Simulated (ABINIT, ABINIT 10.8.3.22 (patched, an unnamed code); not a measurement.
# Quasiparticle gap of BAs (F-43m) in ABINIT

Wanted: ground state, empty states, screening and self-energy for BAs (F-43m).

Calculated with ABINIT 10.8.3.22 (patched build); LDA and many-body steps on it, plane waves.

**What was measured.**

- Gap 4.12 eV: direct gap from square of absorption coefficient, average of two samples; spectroscopic ellipsometry; 300 K; bulk crystal (CVT-grown opaque bulk crystals) (“Optical properties of cubic boron arsenide”, 2019, arxiv:1911.04914).

- Gap 2.02 eV: indirect gap from square root of absorption coefficient, average of three samples; transmission and reflection spectroscopy; 300 K; bulk crystal (CVT-grown platelets about 10 um thick) (“Optical properties of cubic boron arsenide”, 2019, arxiv:1911.04914).

- Gap 1.82 eV: indirect gap from Tauc plot of optical absorption; UV-visible absorption, indirect Tauc plot; 300 K; bulk crystal (three thin as-grown single crystals with the same absorption edge) (“Photoluminescence mapping and time-domain thermo-photoluminescence for rapid imaging and measurement of thermal conductivity of boron arsenide”, 2019, arxiv:1910.07149).

## Step 1: The starting structure

Symmetry: F-43m, No. 216, cubic system. The conventional cell has a = 4.777 Å, b = 4.777 Å, c = 4.777 Å, α = 90.00°, β = 90.00°, γ = 90.00°. Nearest to B lie 4 As at 2.07 Å. Nearest to As lie 4 B at 2.07 Å. Farther neighbours are not listed.

The cell and positions come from the Crystallography Open Database and are kept as given unless a step says otherwise.

## Step 2: Ground state

This step: ABINIT 10.8.3.22 (patched build); DFT, LDA, plane waves, norm-conserving pseudopotentials.

The ground-state density comes first.

run.abi reads:

```
acell 3*1.0 Angstrom
rprim 
  -0.000000000000 2.388500000000 2.388500000000
  2.388500000000 -0.000000000000 2.388500000000
  2.388500000000 2.388500000000 -0.000000000000
ntypat 2
znucl 5 33
natom 2
typat 1 2
xred 
  0.000000000000 0.000000000000 0.000000000000
  0.250000000000 0.250000000000 0.250000000000
pp_dirpath "pseudos"
pseudos "B.upf, As.upf"
ecut 34
ngkpt 8 8 8
nshiftk 1
shiftk 0 0 0
kptopt 1
chksymbreak 0
nband 14
occopt 1
tolvrs 1e-10
nstep 60
prtwf 0
optforces 0
optstress 0
indata_prefix "in"
outdata_prefix "out"
tmpdata_prefix "tmp"
```

Run with:

```bash
$ abinit run.abi > log
```

Numbers of over 12 decimals in the logs are rounded to 6 here.

What it wrote:

```text
.Version 10.8.3.22 of ABINIT. v10.8.2 released Aug 2026.

 Symmetries : space group F-4 3 m (#216); Bravais cF (face-center cubic)
================================================================================
 Values of the parameters that define the memory need of the present run
     intxc =       0    ionmov =       0      iscf =       7    lmnmax =       6
     lnmax =       6     mgfft =      36  mpssoang =       3    mqgrid =    3001
     natom =       2  nloc_mem =       1    nspden =       1   nspinor =       1
    nsppol =       1      nsym =      24    n1xccc =    2501    ntypat =       2
    occopt =       1   xclevel =       1
-    mband =          14        mffmem =           1         mkmem =          29
       mpw =        1762          nfft =       46656          nkpt =          29
================================================================================
  Rough estimation (10% accuracy) of disk space for files :
================================================================================

--------------------------------------------------------------------------------
------------- Echo of variables that govern the present computation ------------
--------------------------------------------------------------------------------
 -outvars: echo values of preprocessed input variables --------
            acell      1.8897261259E+00  1.8897261259E+00  1.8897261259E+00 Bohr

      chksymbreak           0
             ecut      3.40000000E+01 Hartree
-          fftalg         112

              ixc       -1012
              kpt      0.00000000E+00  0.00000000E+00  0.00000000E+00
                       1.25000000E-01  0.00000000E+00  0.00000000E+00
                       2.50000000E-01  0.00000000E+00  0.00000000E+00
                       3.75000000E-01  0.00000000E+00  0.00000000E+00
                       5.00000000E-01  0.00000000E+00  0.00000000E+00
                       1.25000000E-01  1.25000000E-01  0.00000000E+00
                       2.50000000E-01  1.25000000E-01  0.00000000E+00
                       3.75000000E-01  1.25000000E-01  0.00000000E+00
                       5.00000000E-01  1.25000000E-01  0.00000000E+00
   [... 18 further rows ...]
                      -3.75000000E-01  5.00000000E-01  1.25000000E-01
                      -2.50000000E-01  5.00000000E-01  2.50000000E-01
         kptrlatt        8    0    0      0    8    0      0    0    8
          kptrlen      5.10656775E+01
P           mkmem          29
            natom           2
            nband          14
            ngfft          36      36      36
             nkpt          29
            nstep          60
             nsym          24
           ntypat           2
              occ      2.000000  2.000000  2.000000  2.000000  2.000000  2.000000
                       2.000000  2.000000  2.000000  0.000000  0.000000  0.000000
                       0.000000  0.000000
        optforces           0
        optstress           0
            prtwf           0
            rprim     -0.0000000000E+00  2.3885000000E+00  2.3885000000E+00
[...]
spgroup         216

           tolvrs      1.00000000E-10

             xred      0.0000000000E+00  0.0000000000E+00  0.0000000000E+00
[...]
znucl        5.00000   33.00000

================================================================================

 chkinp: Checking input parameters for consistency.

================================================================================
== DATASET  1 ==================================================================
-   mpi_nproc: 1, omp_nthreads: -1 (-1 if OMP is not activated)

--- !DatasetInfo
iteration_state: {dtset: 1, }
dimensions: {natom: 2, nkpt: 29, mband: 14, nsppol: 1, nspinor: 1, nspden: 1, mpw: 1762, }
cutoff_energies: {ecut:  34.0, pawecutdg:  -1.0, }
electrons: {nelect:   1.80000000E+01, charge:   0.00000000E+00, occopt:   1.00000000E+00, tsmear:   1.00000000E-02, }

 Real(R)+Recip(G) space primitive vectors, cartesian coordinates (Bohr,Bohr^-1):
 R(1)=  0.0000000  4.5136109  4.5136109  G(1)= -0.1107761  0.1107761  0.1107761
 R(2)=  4.5136109  0.0000000  4.5136109  G(2)=  0.1107761 -0.1107761  0.1107761
 R(3)=  4.5136109  4.5136109  0.0000000  G(3)=  0.1107761  0.1107761 -0.1107761
 Unit cell volume ucvol=  1.8390873E+02 bohr^3
 Angles (23,13,12)=  6.00000000E+01  6.00000000E+01  6.00000000E+01 degrees

 getcut: wavevector=  0.0000  0.0000  0.0000  ngfft=  36  36  36
         ecut(hartree)=     34.000   => boxcut(ratio)=   2.14862

--- Pseudopotential description ------------------------------------------------
- B Generated using ONCVPSP code by D. R. Hamann
-  5.00000   3.00000  180309                  znucl, zion, pspdat
12 -1012 1 -1 1498                            pspcod,pspxc,lmax,lloc,mmax
     nproj     2     2     0
  pspatm : epsatm=    3.19369156
         --- l  ekb(1:nproj) -->
[...]
pspatm: atomic psp has been read  and splines computed

- As Generated using ONCVPSP code by D. R. Hamann
- 33.00000  15.00000  180309                  znucl, zion, pspdat
12 -1012 2 -1 1326                            pspcod,pspxc,lmax,lloc,mmax
     nproj     2     2     2
  pspatm : epsatm=   28.05037194
         --- l  ekb(1:nproj) -->
[...]
2   -9.901684   -4.018623
 pspatm: atomic psp has been read  and splines computed

   5.62393143E+02                                ecore*ucvol(ha*bohr**3)
--------------------------------------------------------------------------------

_setup2: Arith. and geom. avg. npw (full set) are    1740.061    1740.037

================================================================================

--- !BeginCycle
iteration_state: {dtset: 1, }
solver: {iscf: 7, nstep: 60, nline: 4, wfoptalg: 0, }
tolerances: {tolvrs: 1.00E-10, }

     iter   Etot(hartree)      deltaE(h)  residm     vres2
 ETOT  1  -108.53136016532    -1.085E+02 1.462E+00 1.566E+02
 ETOT  2  -108.91770055917    -3.863E-01 7.013E-02 5.356E+01
 ETOT  3  -108.92706565055    -9.365E-03 6.607E-03 3.454E-01
 ETOT  4  -108.92710388558    -3.824E-05 2.309E-03 1.411E-02
 ETOT  5  -108.92710581564    -1.930E-06 2.096E-03 6.128E-04
 ETOT  6  -108.92710587566    -6.001E-08 1.423E-03 2.856E-06
 ETOT  7  -108.92710587604    -3.868E-10 2.304E-03 3.735E-08
 ETOT  8  -108.92710587605    -6.025E-12 9.094E-04 4.518E-10
 ETOT  9  -108.92710587605     3.865E-12 1.226E-03 1.637E-11

 At SCF step    9       vres2   =  1.64E-11 < tolvrs=  1.00E-10 =>converged.

--- !ResultsGS
iteration_state: {dtset: 1, }
comment   : Summary of ground state results
lattice_vectors:
- [ -0.0000000,   4.5136109,   4.5136109, ]
- [  4.5136109,  -0.0000000,   4.5136109, ]
- [  4.5136109,   4.5136109,  -0.0000000, ]
lattice_lengths: [   6.38321,    6.38321,    6.38321, ]
lattice_angles: [ 60.000,  60.000,  60.000, ] # degrees, (23, 13, 12)
lattice_volume:   1.8390873E+02
convergence: {deltae:  3.865E-12, res2:  1.637E-11, residm:  1.226E-03, diffor:  0.000E+00, }
etotal    :  -1.08927106E+02
entropy   :   0.00000000E+00
fermie    :   2.36679819E-01
cartesian_stress_tensor: null
pressure_GPa: null
xred      :
- [  0.0000E+00,   0.0000E+00,   0.0000E+00,  B]
- [  2.5000E-01,   2.5000E-01,   2.5000E-01, As]
cartesian_forces: null
force_length_stats: {min: null, max: null, mean: null, }

 Integrated electronic density in atomic spheres:
 ------------------------------------------------
 Atom  Sphere_radius  Integrated_density
    1        2.00000          2.53423294
    2        2.00000         12.49050116
================================================================================

 ----iterations are completed or convergence reached----

 Mean square residual over all n,k,spin=   32.815E-07; max=  12.258E-04
 reduced coordinates (array xred) for    2 atoms
       0.000000000000      0.000000000000      0.000000000000
       0.250000000000      0.250000000000      0.250000000000
 rms dE/dt=  0.0000E+00; max dE/dt=  0.0000E+00; dE/dt below (all hartree)
    1       0.000000000000      0.000000000000      0.000000000000
    2       0.000000000000      0.000000000000      0.000000000000

 cartesian coordinates (angstrom) at end:
    1      0.000000     0.000000     0.000000
    2      1.194250     1.194250     1.194250
 length scales=  1.889726125908  1.889726125908  1.889726125908 bohr
              =  1.000000000000  1.000000000000  1.000000000000 angstroms
 prteigrs : about to open file out_EIG
 Fermi (or HOMO) energy (hartree) =   0.23668   Average Vxc (hartree)=  -0.42323
 Eigenvalues (hartree) for nkpt=  29  k points:
 kpt#   1, nband= 14, wtk=  0.00195, kpt=  0.0000  0.0000  0.0000 (reduced coord)
  -1.08684   -1.08684   -1.08684   -1.08595   -1.08595   -0.32904    0.23668    0.23668
   0.23668    0.35665    0.35665    0.35665    0.40745    0.58131
 prteigrs : prtvol=0 or 1, do not print more k-points.

--- !EnergyTerms
iteration_state     : {dtset: 1, }
comment             : Components of total free energy in Hartree
kinetic             :  7.80991706314044E+01
hartree             :  3.04945492151111E+01
xc                  : -2.46157161366196E+01
Ewald energy        : -6.34210613330840E+01
psp_core            :  3.05800141712149E+00
local_psp           : -8.17154835216040E+01
non_local_psp       : -5.08265661483752E+01
total_energy        : -1.08927105876046E+02
total_energy_eV     : -2.96405755064995E+03
band_energy         : -1.08958849788158E+01

== END DATASET(S) ==============================================================
================================================================================

 -outvars: echo values of variables after computation  --------
           etotal     -1.0892710588E+02
            nband          14
             nkpt          29
          spgroup         216
 [... the other variables as echoed above ...]

 Calculation completed.
```

Wall time 22 s (1 MPI rank of Arm Neoverse V1, shared host); peak memory 0.07 GiB.

This step gave:

* total energy: -2964.0576 eV
* gap: 1.158 eV
* k of the valence top: 0, 0, 0
* k of the conduction bottom: 0.375, 0.375, 0
* least direct gap: 3.265 eV

The gap is indirect, with the least direct gap 2.11 eV higher.

(Continued in part 2 of 3.)

[Paths, hosts, dates, memory and timing lines, banners, echoed tables and standing remarks are left out of the program output.]

[Logs are printed without paths, hosts, clocks, repeated set-up lines and the standing remarks that a program may print on its own settings, such as how far it seeks lower states.]

[Runs of the session that timed out or met a known fault of the program may be left out.]

[Hosts, paths, dates, database ids (printed as entryN), source tags and the programs' standing remarks are cut or masked in the printed files.]

[G0W0 gaps are taken among the corrected bands and points alone; a level outside them can change the order at an edge.]

[Where the unnamed code stands beside ABINIT at settings called matched, ABINIT's density can come from a denser mesh and the files from another edition; pairs whose starting gaps differed by over 0.03 eV were left out, so agreement reads better than it is.]
